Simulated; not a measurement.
# MgO (Fm-3m):In_Mg, thermodynamic levels from a 54-atom cell

Wanted: the transition levels of a substitutional impurity in MgO (Fm-3m), from a cell of 54 host atoms with 1 Mg taken out and 1 In put in.

Method: place-levels on r2SCAN runs: charge-transition levels and formation energies with image-charge correction and potential alignment at the atomic sites; PAW set soft_1.

The experiments to compare with:

“Electronic structure of alkaline earth and post-transition metal oxides” (2009, arxiv:0908.1581) quotes from earlier work for MgO, rocksalt (bulk crystal): band gap (literature experimental gap) 7.83 eV [Literature value based on experiment; other listed experimental values range from 7.7 to …].

Report form: the programs' logs are mostly left out.

**1. The starting structure**

The cell holds 54 atoms: 26 Mg, 27 O and 1 In. Cell: a = 8.925 Å, b = 8.925 Å, c = 8.925 Å, α = 60.0°, β = 60.0°, γ = 60.0°. It derives from MgO (space group Fm-3m). Nearest the centre at fractional (0.667, 0.667, 0.333): In51 at 0.00 Å, O28 at 2.10 Å, O44 at 2.10 Å, O32 at 2.10 Å, O34 at 2.10 Å, O46 at 2.10 Å, O50 at 2.10 Å, Mg9 at 2.98 Å.

Known beforehand: the electronic dielectric constant, 3.24, and the static one, 10.37, from a response run on this crystal (DFPT, PBEsol) at that run's own cell.

The cell's shortest repeat is 8.9 Å.

**2. Charge states**

Levels follow from differences of total energies between charge states, each relaxed by itself.

Random displacements of about 0.05 Å break the site symmetry at the start, so that the relaxation can reach a distorted minimum if there is one. Forces are taken at one point at (¼, ¼, ¼). The cell holds 1 electron more than the neutral one, with a uniform background that keeps it neutral on the whole.

The sampling was tested on the host first: at the k-points planned (1x1x1 shifted 0.25 0.25 0.25) its energy lies 0.020 eV an atom from the dense-mesh value, under the bound of 0.02 eV set for this test; that bounds the host's error, not the defect's.

One of the inputs; charge, spin and start change from state to state.

Input file qm1.relax/input.yaml:

```yaml
crystal:
  lattice:
    - [0.0, 6.31124291, 6.31124291]
    - [6.31124291, 0.0, 6.31124291]
    - [6.31124291, 6.31124291, 0.0]
  atoms:
    - { symbol: Mg, position: [0.0, 0.0, 0.0] }
    - { symbol: O, position: [0.16666667, 0.16666667, 0.16666667] }
[... 6 atom lines left out ...]
    - { symbol: Mg, position: [0.0, 0.33333333, 0.33333333] }
[... 3 atom lines left out ...]
    - { symbol: Mg, position: [0.0, 0.66666667, 0.0] }
[... 1 atom line left out ...]
    - { symbol: Mg, position: [0.0, 0.66666667, 0.33333333] }
[... 5 atom lines left out ...]
    - { symbol: Mg, position: [0.33333333, 0.0, 0.33333333] }
[... 6 atom lines left out ...]
    - { symbol: O, position: [0.5, 0.5, 0.5] }
[... 1 atom line left out ...]
    - { symbol: O, position: [0.5, 0.5, 0.83333333] }
[... 1 atom line left out ...]
    - { symbol: O, position: [0.5, 0.83333333, 0.16666667] }
    - { symbol: Mg, position: [0.33333333, 0.66666667, 0.33333333] }
    - { symbol: O, position: [0.5, 0.83333333, 0.5] }
    - { symbol: Mg, position: [0.33333333, 0.66666667, 0.66666667] }
[... 1 atom line left out ...]
    - { symbol: Mg, position: [0.66666667, 0.0, 0.0] }
[... 1 atom line left out ...]
    - { symbol: Mg, position: [0.66666667, 0.0, 0.33333333] }
[... 4 atom lines left out ...]
    - { symbol: O, position: [0.83333333, 0.5, 0.16666667] }
    - { symbol: Mg, position: [0.66666667, 0.33333333, 0.33333333] }
    - { symbol: O, position: [0.83333333, 0.5, 0.5] }
    - { symbol: Mg, position: [0.66666667, 0.33333333, 0.66666667] }
[... 1 atom line left out ...]
    - { symbol: Mg, position: [0.66666667, 0.66666667, 0.0] }
    - { symbol: O, position: [0.83333333, 0.83333333, 0.16666667] }
    - { symbol: In, position: [0.66666667, 0.66666667, 0.33333333] }
[... 1 atom line left out ...]
    - { symbol: Mg, position: [0.66666667, 0.66666667, 0.66666667] }
    - { symbol: O, position: [0.83333333, 0.83333333, 0.83333333] }
  host:
    repeats: [3, 3, 3]
    atoms:
      - { symbol: Mg, position: [0.0, 0.0, 0.0] }
      - { symbol: O, position: [0.5, 0.5, 0.5] }
total_charge: -1
basis:
  ecutwfc: 500
  xc_grid: 2
hamiltonian:
  xc: r2scan
  pseudopotentials: { kind: paw, paw: { folder: soft_1 } }
kpoints:
  mp_grid: { grid: [1, 1, 1], shift: [0.25, 0.25, 0.25] }
scf:
  occupations: { method: fixed }
  max_iter: 60
output:
  forces: true
  charged_corrections:
    epsilon: 3.24
    static_epsilon: 10.37
    defect_position: [0.666667, 0.666667, 0.333333]
relax:
  f_tol: 0.02
  max_steps: 80
  random_displacement: { amplitude: 0.05, seed: 8893 }
checkpoint:
  write: "../qm1.relax.run"
  compress: false
  write_wavefunctions: true
  write_every: 100000
```

Command:

```console
$ dft run input.yaml --threads 4 --pin off --max-ram 7536MiB --backend cpu --events-out ev --progress --plain --runs-dir out
```

The relaxed structure is kept and the sampling changed to a 2×2×2 shifted mesh.

The run of this state that the levels use, under r2SCAN:

Input file qm1.point/input.yaml:

```yaml
crystal:
  checkpoint: "../qm1.relax.run"
  host: checkpoint
total_charge: -1
basis:
  ecutwfc: 500
  xc_grid: 2
hamiltonian:
  xc: r2scan
  pseudopotentials: { kind: paw, paw: { folder: soft_1 } }
kpoints:
  mp_grid: { grid: [2, 2, 2], shift: [0.5, 0.5, 0.5] }
scf:
  occupations: { method: fermi_dirac, width: 0.01 }
  max_iter: 60
output:
  forces: true
  eigenvalues: true
  charged_corrections:
    epsilon: 3.24
    static_epsilon: 10.37
    defect_position: [0.666667, 0.666667, 0.333333]
  eigenstates: { localisation: true }
  populations: true
  band_densities: [{ bands: [v1, v1] }, { bands: [c1, c1] }]
  write_density: true
  write_potential: true
  volumetric_format: npy
  elf: true
checkpoint:
  read: "../qm1.relax.run"
  write: "../qm1.point.run"
  compress: false
  write_wavefunctions: false
  write_every: 100000
```

Relaxations under r2SCAN at one point at (¼, ¼, ¼); times on 4 threads of Arm Neoverse V2, shared host:

| charge | moment (μB) | occupations | outcome | steps | largest displacement against the far atoms (Å) | time |
| --- | --- | --- | --- | --- | --- | --- |
| −1 | 0 | fixed | converged | 6 | 0.21 | 59 s |
| 0 | 1 | fixed | converged | 5 | 0.12 | 1.9 min |
| +1 | 0 | fixed | converged | 5 | 0.05 | 50 s |

Single points under r2SCAN at a 2×2×2 shifted mesh; times on 4 threads of Arm Neoverse V2, shared host:

| charge | moment (μB) | occupations | outcome | time |
| --- | --- | --- | --- | --- |
| −1 | 0 | fermi-dirac | converged | 56 s |
| 0 | 1 | fermi-dirac | converged | 2.1 min |
| +1 | 0 | fermi-dirac | converged | 52 s |

Distances (Å) from In51 to the nearest atoms after relaxation with r2SCAN:

| charge | moment (μB) | 1. | 2. | 3. | 4. | 5. | 6. |
| --- | --- | --- | --- | --- | --- | --- | --- |
| −1 | 0 | O 2.32 | O 2.32 | O 2.32 | O 2.32 | O 2.32 | O 2.32 |
| 0 | 1 | O 2.23 | O 2.23 | O 2.23 | O 2.23 | O 2.23 | O 2.23 |
| +1 | 0 | O 2.14 | O 2.14 | O 2.14 | O 2.14 | O 2.14 | O 2.14 |

**3. Levels against the band edges, r2SCAN**

A charged cell interacts with its images and the background, and its potential has another zero than the host's. place-levels removes the first by a point-charge model, screened by the static dielectric constant since the ions have relaxed around the charge, and the second by comparing potentials at atoms far from the defect.

The host is a run of the defect-free crystal in the same cutoffs, grids and k-points, so that basis and sampling errors cancel in part in the differences. The host is run in a cell of 2 atoms on a matching mesh. Its band edges are searched through the zone by a band path, so the gap is smaller than, or equal to, that on the mesh. Chemical potentials are energies per atom of Mg (hcp) and In (body-centred tetragonal), run with the same functional and cutoff.

Input file levels.point.yaml:

```yaml
host:
  run: host.point.run
states: [qm1.point.run, q0_M1.point.run, qp1.point.run]
geometry_from:
  qm1.point.run: qm1.relax.run
  q0_M1.point.run: q0_M1.relax.run
  qp1.point.run: qp1.relax.run
chemical_potentials:
  Mg:
    energy: -1926.407918
    dataset: "<sha256 of the dataset>"
  In:
    energy: -5611.882005
    dataset: <sha256 of the dataset>
epsilon: 3.24
static_epsilon: 10.37
vertical:
  - { from: qm1.point.run, to: qm1.point_neutral.run }
  - { from: qp1.point.run, to: qp1.point_neutral.run }
```

Command:

```console
$ dft place-levels levels.point.yaml -- --threads 4 --pin off --max-ram 7536MiB
```

It took 0.27 s on 4 threads of Arm Neoverse V2, shared host.

Levels between the charges placed, in eV above the valence top:

|  | gap (eV) | (+1/0) | (0/−1) |
| --- | --- | --- | --- |
| r2SCAN | 5.68 | 5.20 | 5.33 |

Corrections by state:

| charge | moment (μB) | image terms and alignment (eV) | band filling (eV) | ε used | over the lowest of its charge, as the program ranks them, band filling apart (eV) |
| --- | --- | --- | --- | --- | --- |
| +1 | 0.0 | 0.589 | - | 10.37 | 0.000 |
| 0 | 1.0 | 0.000 | - | - | 0.000 |
| −1 | 0.0 | -0.089 | - | 10.37 | 0.000 |

The charged structures listed were also run neutral, and place-levels reads from each pair, by the potential or the spins, how wide the charge is by which they differ; that can be the carrier of either run.

| charge | rms radius (Å) | spread where it is widest against the cell (Å) | wide from (Å) | reading |
| --- | --- | --- | --- | --- |
| +1 | 2.6 | 1.51 | 1.26 | wide |
| −1 | 2.0 | 1.18 | 1.26 | narrow |

The neutral runs of these pairs need not share the spin of the lowest neutral state, and very wide values only mean spread over the cell.

From the program's caveats on the states, each cut to its opening words:

- charge +1: it parts from the run at its places by a charge that spreads by about 1.5 Å along one vector (1.3 Å or more is wide), by its potential at epsilon 3.24, taken [...]
- charge +1, 0 (1 μB), −1: its alignment with the host at atomic sites is doubtful: the cell is too small to show whether the defect's potential has decayed: take a larger one
- charge 0 (1 μB): flagged: stability check not made

The host's formation energy from the elements is -2.963 eV per atom; it sets how far the chemical potentials can move.

Limit set by the element alone; other compounds of these elements are not counted. Chemical potentials from the elements' reference states: Mg 0.00 eV, O -5.93 eV, In 0.00 eV. Formation energies (Mg-rich), with the Fermi level at the valence top and at the conduction bottom (gap 5.68 eV):

| charge | at valence top (eV) | at conduction bottom (eV) | correction included (eV) |
| --- | --- | --- | --- |
| +1 | 1.17 | 6.85 | 0.59 |
| 0 | 6.37 | 6.37 | 0.00 |
| −1 | 11.70 | 6.03 | -0.09 |

| Fermi level (eV) | lowest formation energy (eV) |
| --- | --- |
| 0.00 | 1.17 |
| 0.52 | 1.69 |
| 1.03 | 2.21 |
| 1.55 | 2.72 |
| 2.06 | 3.24 |
| 2.58 | 3.75 |
| 3.10 | 4.27 |
| 3.61 | 4.79 |
| 4.13 | 5.31 |
| 4.65 | 5.82 |
| 5.16 | 6.34 |
| 5.68 | 6.03 |

Limit set by the element alone; other compounds of these elements are not counted. Chemical potentials from the elements' reference states: O 0.00 eV, Mg -5.93 eV, In 0.00 eV. Formation energies (O-rich), with the Fermi level at the valence top and at the conduction bottom (gap 5.68 eV):

| charge | at valence top (eV) | at conduction bottom (eV) | correction included (eV) |
| --- | --- | --- | --- |
| +1 | -4.75 | 0.93 | 0.59 |
| 0 | 0.45 | 0.45 | 0.00 |
| −1 | 5.78 | 0.10 | -0.09 |

```csv
Fermi level (eV),lowest formation energy (eV)
0.00,-4.75
0.52,-4.23
1.03,-3.72
1.55,-3.20
2.06,-2.69
2.58,-2.17
3.10,-1.65
3.61,-1.14
4.13,-0.62
4.65,-0.10
5.16,0.41
5.68,0.10
```

**4. Effect of the sampling**

The relaxations' own energies give the levels at their sampling, for comparison.

Input file levels.relax_mesh.yaml:

```yaml
host:
  run: host.relax.run
states: [qm1.relax.run, q0_M1.relax.run, qp1.relax.run]
chemical_potentials:
  Mg:
    energy: -1926.407918
    dataset: "<sha256 of the dataset>"
  In:
    energy: -5611.882005
    dataset: <sha256 of the dataset>
```

Command:

```console
$ dft place-levels levels.relax_mesh.yaml -- --threads 4 --pin off --max-ram 7536MiB
```

The job ended after 0.09 s (4 threads).

Levels between neighbouring charges, in eV above the valence top:

|  | gap (eV) | (+1/0) | (0/−1) |
| --- | --- | --- | --- |
| one point at (¼, ¼, ¼) | 5.66 | 4.94 | 5.14 |
| a 2×2×2 shifted mesh | 5.68 | 5.20 | 5.33 |

Going from one point at (¼, ¼, ¼) to a 2×2×2 shifted mesh moves the levels that carry no band-filling term by up to 0.26 eV and formation energies against the elements by up to 0.38 eV.

**5. Outcome**

| Property | Result |
| --- | --- |
| gap of the host | 5.68 eV (r2SCAN) |
| level (plus 1/0) | 5.20 eV above the valence top |
| level (0/minus 1) | 5.33 eV above the valence top |
| lowest of the charges placed, just above the valence top (0.02 eV) | +1 |
| lowest of the charges placed, just below the conduction bottom (0.02 eV) | −1 |
| lowest formation energy at mid-gap of the charges run, Mg-rich | 4.01 eV |
| lowest formation energy at mid-gap of the charges run, O-rich | -1.91 eV |

Of the charges placed (−1, 0 and +1), the lowest changes at 5.20 eV (+1/0) and 5.33 eV (0/−1) above the valence top, in a gap of 5.68 eV. (+1/0) lies nearer to a band edge than the share of the finite-size correction in it (0.59 eV), and that correction holds for a localised charge alone. Charges above +1 and below −1 were not placed, so these runs say nothing of levels that involve them. States placed: +1 at 0 μB; 0 at 1 μB; −1 at 0 μB. Other spin states or structures, where not listed, weren't placed. In is taken at its element; compounds, which aren't counted here, bound the chemical potentials and would shift these formation energies. Going from one point at (¼, ¼, ¼) to a 2×2×2 shifted mesh moves the levels that carry no band-filling term by up to 0.26 eV and formation energies against the elements by up to 0.38 eV. The program doubts the alignment of potentials for at least one state, a sign that the cell is small. What this leaves open: the images are only 8.9 Å apart; r2SCAN makes the gap too small and tends to spread out bound carriers; where a gas molecule sets a chemical potential or the host's formation energy, its binding is uncorrected; spin–orbit coupling, which can matter with heavy atoms, is left out; force components of up to 0.37 eV/Å remain in a run at the final settings.

Calculation against experiment:

| quantity | measured | r2SCAN |
| --- | --- | --- |
| band gap (least gap of the host) (eV) | 7.83 | 5.68 (-2.15 eV) |

Measured values from arxiv:0908.1581 (2009).

**Verdict.** The band gap is off by -2.15 eV: a clear miss. Local and semilocal functionals usually give gaps below the measured ones. Zero-point and thermal motion shift the measured gap.

[Logs are printed without paths, hosts, clocks, repeated set-up lines and the standing remarks that a program may print on its own settings, such as how far it seeks lower states.]

[Hosts, paths, dates, database ids (printed as entryN), source tags and the programs' standing remarks are cut or masked in the printed files.]

[Where a table of states has a column of steps, it counts the stored structures, which are thinned; the runs took as many ionic steps or more.]

[A defect's name tells the site on which it was built; relaxed atoms can leave that site.]

[For some hosts the program warned that the k-mesh of the response run may be too coarse for force constants and the static dielectric constant; such warnings are not shown here.]
